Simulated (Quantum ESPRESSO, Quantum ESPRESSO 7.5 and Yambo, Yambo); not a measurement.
**TlBr (Pm-3m): G0W0 with Yambo, start to end**

How does a plane-wave GW calculation on TlBr (Pm-3m) run from the first input to the gap?

Calculated with Quantum ESPRESSO 7.5 and Yambo 5.3.0; PBE and many-body steps on it, plane waves.

### Step 1. Starting point

It takes space group Pm-3m (No. 221, cubic). The conventional cell has a = 3.980 Å, b = 3.980 Å, c = 3.980 Å, α = 90.00°, β = 90.00°, γ = 90.00°. Nearest to Tl lie 8 Br at 3.45 Å. Nearest to Br lie 8 Tl at 3.45 Å. Farther neighbours and most contacts between anions are not listed.

As a file:

```cif
data_structure
_symmetry_space_group_name_H-M 'Pm-3m'
_symmetry_Int_Tables_number 221
_cell_length_a 3.9800
_cell_length_b 3.9800
_cell_length_c 3.9800
_cell_angle_alpha 90.000
_cell_angle_beta 90.000
_cell_angle_gamma 90.000
_cell_volume 63.04
loop_
_atom_site_label
_atom_site_type_symbol
_atom_site_symmetry_multiplicity
_atom_site_Wyckoff_symbol
_atom_site_fract_x
_atom_site_fract_y
_atom_site_fract_z
_atom_site_occupancy
Tl1 Tl 1 a 0.00000 0.00000 0.00000 1
Br1 Br 1 b 0.50000 0.50000 0.50000 1
```

The cell and positions come from the Crystallography Open Database and are kept as given unless a step says otherwise. Spin-orbit coupling is left out unless a step names it.

### Step 2. Ground state

This step: Quantum ESPRESSO 7.5; DFT, PBE, plane waves, norm-conserving pseudopotentials.

The ground-state density comes first.

pw.in reads:

```
&control
  calculation = 'scf'
  prefix = 'x'
  outdir = 'o'
  pseudo_dir = 'pseudo'
/
&system
  ibrav = 0
  nat = 2
  ntyp = 2
  ecutwfc = 76.0
  nbnd = 24
  force_symmorphic = .true.
/
&electrons
  conv_thr = 1e-10
  electron_maxstep = 80
  mixing_beta = 0.5
/
ATOMIC_SPECIES
  Tl 204.38 Tl.upf
  Br 79.904 Br.upf
CELL_PARAMETERS angstrom
  3.9800000000 0.0000000000 0.0000000000
  0.0000000000 3.9800000000 0.0000000000
  0.0000000000 0.0000000000 3.9800000000
ATOMIC_POSITIONS crystal
  Tl 0.0000000000 0.0000000000 0.0000000000
  Br 0.5000000000 0.5000000000 0.5000000000
K_POINTS automatic
  6 6 6 0 0 0
```

Run with:

```sh
$ OMP_NUM_THREADS=1 mpirun -n 4 pw.x -nk 4 -in pw.in > pw.out
```

Log:

```text
Program PWSCF v.7.5 starts

     This program is part of the open-source Quantum ESPRESSO suite
     for quantum simulation of materials; please cite
         "P. Giannozzi et al., J. Phys.:Condens. Matter 21 395502 (2009);
         "P. Giannozzi et al., J. Phys.:Condens. Matter 29 465901 (2017);
         "P. Giannozzi et al., J. Chem. Phys. 152 154105 (2020);
     in publications or presentations arising from this work. More details at
     Message from routine setup:
     using ibrav=0 with symmetry is DISCOURAGED, use correct ibrav instead

     G-vector sticks info

     bravais-lattice index     =            0
     lattice parameter (alat)  =       7.5211  a.u.
     unit-cell volume          =     425.4473 (a.u.)^3
     number of atoms/cell      =            2
     number of atomic types    =            2
     number of electrons       =        38.00
     number of Kohn-Sham states=           24
     kinetic-energy cutoff     =      76.0000  Ry
     charge density cutoff     =     304.0000  Ry
     scf convergence threshold =      1.0E-10
     mixing beta               =       0.5000
     number of iterations used =            8  plain     mixing
     Exchange-correlation= PBE
                           (   1   4   3   4   0   0   0)

     celldm(1)=   7.521110  celldm(2)=   0.000000  celldm(3)=   0.000000
     celldm(4)=   0.000000  celldm(5)=   0.000000  celldm(6)=   0.000000

     crystal axes: (cart. coord. in units of alat)
               a(1) = (   1.000000   0.000000   0.000000 )
               a(2) = (   0.000000   1.000000   0.000000 )
               a(3) = (   0.000000   0.000000   1.000000 )

     reciprocal axes: (cart. coord. in units 2 pi/alat)
               b(1) = (  1.000000  0.000000  0.000000 )
               b(2) = (  0.000000  1.000000  0.000000 )
               b(3) = (  0.000000  0.000000  1.000000 )
     Pseudo is Norm-conserving + core correction, Zval = 21.0
     Generated using ONCVPSP code by D. R. Hamann
     Using radial grid of 2026 points,  7 beta functions with:
     Pseudo is Norm-conserving + core correction, Zval = 17.0
     Generated using ONCVPSP code by D. R. Hamann
     Using radial grid of 1098 points,  6 beta functions with:
     Tl               21.00   204.38000     Tl( 1.00)
     Br               17.00    79.90400     Br( 1.00)

     48 Sym. Ops., with inversion, found

   Cartesian axes

     site n.     atom                  positions (alat units)
         1        Tl     tau(   1) = (   0.0000000   0.0000000   0.0000000  )
         2        Br     tau(   2) = (   0.5000000   0.5000000   0.5000000  )

     number of k points=    20
                       cart. coord. in units 2pi/alat
        k(    1) = (   0.0000000   0.0000000   0.0000000), wk =   0.0092593
        k(    2) = (   0.0000000   0.0000000   0.1666667), wk =   0.0555556
        k(    3) = (   0.0000000   0.0000000   0.3333333), wk =   0.0555556
        k(    4) = (   0.0000000   0.0000000  -0.5000000), wk =   0.0277778
        k(    5) = (   0.0000000   0.1666667   0.1666667), wk =   0.1111111
        k(    6) = (   0.0000000   0.1666667   0.3333333), wk =   0.2222222
        k(    7) = (   0.0000000   0.1666667  -0.5000000), wk =   0.1111111
        k(    8) = (   0.0000000   0.3333333   0.3333333), wk =   0.1111111
        k(    9) = (   0.0000000   0.3333333  -0.5000000), wk =   0.1111111
        k(   10) = (   0.0000000  -0.5000000  -0.5000000), wk =   0.0277778
     [... 8 further rows ...]
        k(   19) = (   0.3333333  -0.5000000  -0.5000000), wk =   0.0555556
        k(   20) = (  -0.5000000  -0.5000000  -0.5000000), wk =   0.0092593

     Dense  grid:    38089 G-vectors     FFT dimensions: (  45,  45,  45)

     Initial potential from superposition of free atoms

     starting charge      37.9950, renormalised to      38.0000
     Starting wfcs are   22 randomized atomic wfcs +    2 random wfcs

     per-process dynamical memory:    33.0 Mb

     Self-consistent Calculation

     iteration #  1     ecut=    76.00 Ry     beta= 0.50

     Threshold (ethr) on eigenvalues was too large:
     Diagonalizing with lowered threshold

     total energy              =    -652.97522549 Ry
     estimated scf accuracy    <       0.05541468 Ry

     iteration #  2     ecut=    76.00 Ry     beta= 0.50

     total energy              =    -652.98900958 Ry
     estimated scf accuracy    <       0.00389630 Ry

     iteration #  3     ecut=    76.00 Ry     beta= 0.50

     total energy              =    -652.98954180 Ry
     estimated scf accuracy    <       0.00048605 Ry

     iteration #  4     ecut=    76.00 Ry     beta= 0.50

     total energy              =    -652.98960026 Ry
     estimated scf accuracy    <       0.00001841 Ry

     iteration #  5     ecut=    76.00 Ry     beta= 0.50

     total energy              =    -652.98960396 Ry
     estimated scf accuracy    <       0.00000608 Ry

     iteration #  6     ecut=    76.00 Ry     beta= 0.50

     total energy              =    -652.98960467 Ry
     estimated scf accuracy    <       0.00000283 Ry

     iteration #  7     ecut=    76.00 Ry     beta= 0.50

     total energy              =    -652.98960529 Ry
     estimated scf accuracy    <       0.00000016 Ry

     iteration #  8     ecut=    76.00 Ry     beta= 0.50

     total energy              =    -652.98960531 Ry
     estimated scf accuracy    <          5.9E-10 Ry

     iteration #  9     ecut=    76.00 Ry     beta= 0.50

     End of self-consistent calculation

          k = 0.0000 0.0000 0.0000 (  4729 PWs)   bands (ev):

  -117.9294 -63.0348 -63.0348 -63.0348 -51.9405 -51.9405 -51.9405 -51.9402
   -51.9402  -6.2062  -2.5774  -2.5774  -2.4015  -2.4015  -2.4015   2.8811
     6.2296   6.2296   6.2296  14.5495  14.5495  14.7602  14.7602  14.7602

          k = 0.0000 0.0000 0.1667 (  4773 PWs)   bands (ev):

  -117.9295 -63.0349 -63.0348 -63.0348 -51.9405 -51.9405 -51.9405 -51.9402
   -51.9402  -6.1500  -2.5748  -2.5445  -2.4167  -2.4167  -2.4001   2.6523
     6.3442   6.3442   6.3873  12.7392  14.3884  14.3884  14.7214  16.0518

          k = 0.0000 0.0000 0.3333 (  4769 PWs)   bands (ev):

  -117.9295 -63.0350 -63.0348 -63.0348 -51.9405 -51.9405 -51.9405 -51.9402
   -51.9401  -6.0320  -2.5697  -2.4810  -2.4467  -2.4467  -2.3974   2.2095
     6.5925   6.5925   6.9390  10.5793  13.6595  13.6595  15.1843  18.3902

          k = 0.0000 0.0000-0.5000 (  4748 PWs)   bands (ev):

     [... further k-points ...]

     highest occupied, lowest unoccupied level (ev):     7.5293    9.3938

!    total energy              =    -652.98960531 Ry
     estimated scf accuracy    <          6.0E-11 Ry

     The total energy is the sum of the following terms:
     one-electron contribution =    -372.40856520 Ry
     hartree contribution      =     184.27710542 Ry
     xc contribution           =    -113.33962619 Ry
     ewald contribution        =    -351.51851935 Ry

     convergence has been achieved in   9 iterations

     XML data file, charge density, pseudopotentials, collected wavefunctions

=------------------------------------------------------------------------------=
   JOB DONE.
=------------------------------------------------------------------------------=
```

The job ended after 10 s (4 MPI ranks of Arm Neoverse V1, shared host; peak memory 0.31 GiB).

This step gave:

```
total energy               : -8884.3762 eV
gap                        : 1.864 eV
k of the valence top       : 0, 0, -0.5
k of the conduction bottom : 0, 0, -0.5
least direct gap           : 1.864 eV
```

The gap is direct, at (0.000, 0.000, -0.500).

### Step 3. Bands along the symmetry lines

The cheap functional maps the bands first; the places of the edges decide which points the dearer methods must see.

pw.in reads:

```
&control
  calculation = 'bands'
  prefix = 'x'
  outdir = 'o'
  pseudo_dir = 'pseudo'
/
&system
  ibrav = 0
  nat = 2
  ntyp = 2
  ecutwfc = 76.0
  nbnd = 25
  force_symmorphic = .true.
/
&electrons
  conv_thr = 1e-9
  electron_maxstep = 80
  diago_full_acc = .true.
  diago_thr_init = 5e-6
/
ATOMIC_SPECIES
  Tl 204.38 Tl.upf
  Br 79.904 Br.upf
CELL_PARAMETERS angstrom
  3.9800000000 0.0000000000 0.0000000000
  0.0000000000 3.9800000000 0.0000000000
  0.0000000000 0.0000000000 3.9800000000
ATOMIC_POSITIONS crystal
  Tl 0.0000000000 0.0000000000 0.0000000000
  Br 0.5000000000 0.5000000000 0.5000000000
K_POINTS crystal
  50
  0.00000000 0.00000000 0.00000000 1
  0.00000000 0.06250000 0.00000000 1
  0.00000000 0.12500000 0.00000000 1
  0.00000000 0.18750000 0.00000000 1
  0.00000000 0.25000000 0.00000000 1
  0.00000000 0.31250000 0.00000000 1
  0.00000000 0.37500000 0.00000000 1
  0.00000000 0.43750000 0.00000000 1
  0.00000000 0.50000000 0.00000000 1
  0.06250000 0.50000000 0.00000000 1
  0.12500000 0.50000000 0.00000000 1
  0.18750000 0.50000000 0.00000000 1
  0.25000000 0.50000000 0.00000000 1
  0.31250000 0.50000000 0.00000000 1
  0.37500000 0.50000000 0.00000000 1
  0.43750000 0.50000000 0.00000000 1
  0.50000000 0.50000000 0.00000000 1
  0.43750000 0.43750000 0.00000000 1
  0.37500000 0.37500000 0.00000000 1
  0.31250000 0.31250000 0.00000000 1
  0.25000000 0.25000000 0.00000000 1
  0.18750000 0.18750000 0.00000000 1
  0.12500000 0.12500000 0.00000000 1
  0.06250000 0.06250000 0.00000000 1
  0.00000000 0.00000000 0.00000000 1
  0.06250000 0.06250000 0.06250000 1
  0.12500000 0.12500000 0.12500000 1
  0.18750000 0.18750000 0.18750000 1
  0.25000000 0.25000000 0.25000000 1
  0.31250000 0.31250000 0.31250000 1
  0.37500000 0.37500000 0.37500000 1
  0.43750000 0.43750000 0.43750000 1
  0.50000000 0.50000000 0.50000000 1
  0.43750000 0.50000000 0.43750000 1
  0.37500000 0.50000000 0.37500000 1
  0.31250000 0.50000000 0.31250000 1
  0.25000000 0.50000000 0.25000000 1
  0.18750000 0.50000000 0.18750000 1
  0.12500000 0.50000000 0.12500000 1
  0.06250000 0.50000000 0.06250000 1
  0.00000000 0.50000000 0.00000000 1
  0.50000000 0.50000000 0.50000000 1
  0.50000000 0.50000000 0.43750000 1
  0.50000000 0.50000000 0.37500000 1
  0.50000000 0.50000000 0.31250000 1
  0.50000000 0.50000000 0.25000000 1
  0.50000000 0.50000000 0.18750000 1
  0.50000000 0.50000000 0.12500000 1
  0.50000000 0.50000000 0.06250000 1
  0.50000000 0.50000000 0.00000000 1
```

Log:

```text
[banner, memory and clock lines left out]
Program PWSCF v.7.5 starts

     Atomic positions and unit cell read from directory:
     o/x.save/

     Message from routine setup:
     using ibrav=0 with symmetry is DISCOURAGED, use correct ibrav instead

     G-vector sticks info

     bravais-lattice index     =            0
     lattice parameter (alat)  =       7.5211  a.u.
     unit-cell volume          =     425.4473 (a.u.)^3
     number of atoms/cell      =            2
     number of atomic types    =            2
     number of electrons       =        38.00
     number of Kohn-Sham states=           25
     kinetic-energy cutoff     =      76.0000  Ry
     charge density cutoff     =     304.0000  Ry
     Exchange-correlation= PBE
                           (   1   4   3   4   0   0   0)

     celldm(1)=   7.521110  celldm(2)=   0.000000  celldm(3)=   0.000000
     celldm(4)=   0.000000  celldm(5)=   0.000000  celldm(6)=   0.000000

     crystal axes: (cart. coord. in units of alat)
               a(1) = (   1.000000   0.000000   0.000000 )
               a(2) = (   0.000000   1.000000   0.000000 )
               a(3) = (   0.000000   0.000000   1.000000 )

     reciprocal axes: (cart. coord. in units 2 pi/alat)
               b(1) = (  1.000000  0.000000  0.000000 )
               b(2) = (  0.000000  1.000000  0.000000 )
               b(3) = (  0.000000  0.000000  1.000000 )
     Pseudo is Norm-conserving + core correction, Zval = 21.0
     Generated using ONCVPSP code by D. R. Hamann
     Using radial grid of 2026 points,  7 beta functions with:
     Pseudo is Norm-conserving + core correction, Zval = 17.0
     Generated using ONCVPSP code by D. R. Hamann
     Using radial grid of 1098 points,  6 beta functions with:
     Tl               21.00   204.38000     Tl( 1.00)
     Br               17.00    79.90400     Br( 1.00)

     48 Sym. Ops., with inversion, found

   Cartesian axes

     site n.     atom                  positions (alat units)
         1        Tl     tau(   1) = (   0.0000000   0.0000000   0.0000000  )
         2        Br     tau(   2) = (   0.5000000   0.5000000   0.5000000  )

     number of k points=    50
                       cart. coord. in units 2pi/alat
        k(    1) = (   0.0000000   0.0000000   0.0000000), wk =   0.0400000
        k(    2) = (   0.0000000   0.0625000   0.0000000), wk =   0.0400000
        k(    3) = (   0.0000000   0.1250000   0.0000000), wk =   0.0400000
[...]
[... 38 further rows ...]
        k(   49) = (   0.5000000   0.5000000   0.0625000), wk =   0.0400000
        k(   50) = (   0.5000000   0.5000000   0.0000000), wk =   0.0400000

     Dense  grid:    38089 G-vectors     FFT dimensions: (  45,  45,  45)

     The potential is recalculated from file :
     o/x.save/charge-density

     Starting wfcs are   22 randomized atomic wfcs +    3 random wfcs

     Band Structure Calculation

     End of band structure calculation

          k = 0.0000 0.0000 0.0000 (  4729 PWs)   bands (ev):

  -117.9295 -63.0349 -63.0349 -63.0349 -51.9404 -51.9404 -51.9404 -51.9401
   -51.9401  -6.2062  -2.5775  -2.5775  -2.4016  -2.4016  -2.4016   2.8811
     6.2297   6.2297   6.2297  14.5495  14.5495  14.7602  14.7602  14.7602
    18.6878

          k = 0.0000 0.0625 0.0000 (  4773 PWs)   bands (ev):

[...]
18.9479

          k = 0.0000 0.1250 0.0000 (  4793 PWs)   bands (ev):

[...]
19.5717

[...]
k = 0.5000 0.5000 0.0625 (  4748 PWs)   bands (ev):

[...]
18.1731

          k = 0.5000 0.5000 0.0000 (  4780 PWs)   bands (ev):

[...]
-51.9400  -5.8569  -2.5049  -2.4448  -2.4448  -2.4054  -2.3498   3.7820
     4.6048   4.6048   6.8125  12.4037  12.4037  14.9207  15.2301  17.8771
    18.0509

     XML data file, pseudopotentials, collected wavefunctions
```

Elapsed: 6.4 s, on 4 MPI ranks; peak memory 0.25 GiB.

This step gave:

```yaml
gap: 1.864 eV
k_of_the_valence_top: 0, 0.5, 0
k_of_the_conduction_bottom: 0, 0.5, 0
least_direct_gap: 1.864 eV
```

The gap is 1.864 eV, as in the run before at this level.

Electronic bands along the path, in eV, zero at the top of the highest filled band:

| point | band 16 | band 17 | band 18 | band 19 | band 20 | band 21 | band 22 | band 23 |
| --- | --- | --- | --- | --- | --- | --- | --- | --- |
| Γ | -4.65 | -1.30 | -1.30 | -1.30 | 7.02 | 7.02 | 7.23 | 7.23 |
| halfway | -5.10 | -1.06 | -1.06 | -0.92 | 4.08 | 6.49 | 6.49 | 7.40 |
| X | -5.53 | -0.80 | -0.80 | 0.00 | 1.86 | 5.77 | 5.77 | 8.02 |
| halfway | -5.00 | -2.09 | -1.12 | -0.76 | 3.40 | 5.12 | 6.40 | 8.68 |
| M | -3.75 | -2.92 | -2.92 | -0.72 | 4.87 | 4.87 | 7.39 | 7.70 |
| halfway | -4.98 | -2.18 | -0.92 | -0.37 | 3.63 | 5.45 | 6.50 | 8.65 |
| Γ | -4.65 | -1.30 | -1.30 | -1.30 | 7.02 | 7.02 | 7.23 | 7.23 |
| halfway | -4.73 | -1.84 | -1.84 | -0.57 | 4.46 | 4.46 | 4.92 | 9.99 |
| R | -2.75 | -1.92 | -1.92 | -1.92 | 2.15 | 2.15 | 2.15 | 12.81 |
| halfway | -4.47 | -2.06 | -1.43 | -1.39 | 3.49 | 3.65 | 5.83 | 9.77 |
| X | -5.53 | -0.80 | -0.80 | 0.00 | 1.86 | 5.77 | 5.77 | 8.02 |
| jump to R | -2.75 | -1.92 | -1.92 | -1.92 | 2.15 | 2.15 | 2.15 | 12.81 |
| halfway | -3.34 | -2.49 | -2.49 | -1.38 | 3.42 | 3.42 | 4.13 | 9.71 |
| M | -3.75 | -2.92 | -2.92 | -0.72 | 4.87 | 4.87 | 7.39 | 7.70 |

The electronic bands as a text plot (rows in eV, shown from -8.0 to 7.2 only):

```
    6.9 |+++         +  +++   +++++                             +
    6.3 |+  +++    ++      +++ +++ +++               ++++      +
    5.6 | +    ++++         ++++                    +   ++
    5.0 |  +       +++++++++         ++++++           ++      + +
    4.4 |   +        +  ++    +         ++        ++ +       + +
    3.7 |                 ++++            +++    +  +         +
    3.1 |    +     ++                      ++    +++ +++    ++
    2.5 |     +   +                          +  ++      + ++
    1.8 |      +++                            ++         +
    1.2 |
    0.6 |
   -0.1 |      ****         **        **                **
   -0.7 |   ********************     *  **           *****     **
   -1.3 |****     * *     *   ********    *       ******    ***
   -2.0 |          ***      ***       ****************    **
   -2.6 |            ** ****                  ***         * *****
   -3.2 |              *                     *   *         ****
   -3.9 |             ****                 **     **           **
   -4.5 |**          *    *     *****   ***         *
   -5.1 |  ****   ***      *****     ***             ***
   -5.8 |      ***                                      **
   -6.4 |
   -7.0 |
   -7.7 |
         Γ      X      M          Γ            R        X|R     M
```

(Part 1 of 3 ends here.)

[Paths, hosts, dates, memory and timing lines, banners, echoed tables and standing remarks are left out of the program output.]

[Logs are printed without paths, hosts, clocks, repeated set-up lines and the standing remarks that a program may print on its own settings, such as how far it seeks lower states.]

[Runs of the session that timed out or met a known fault of the program may be left out.]

[Hosts, paths, dates, database ids (printed as entryN), source tags and the programs' standing remarks are cut or masked in the printed files.]
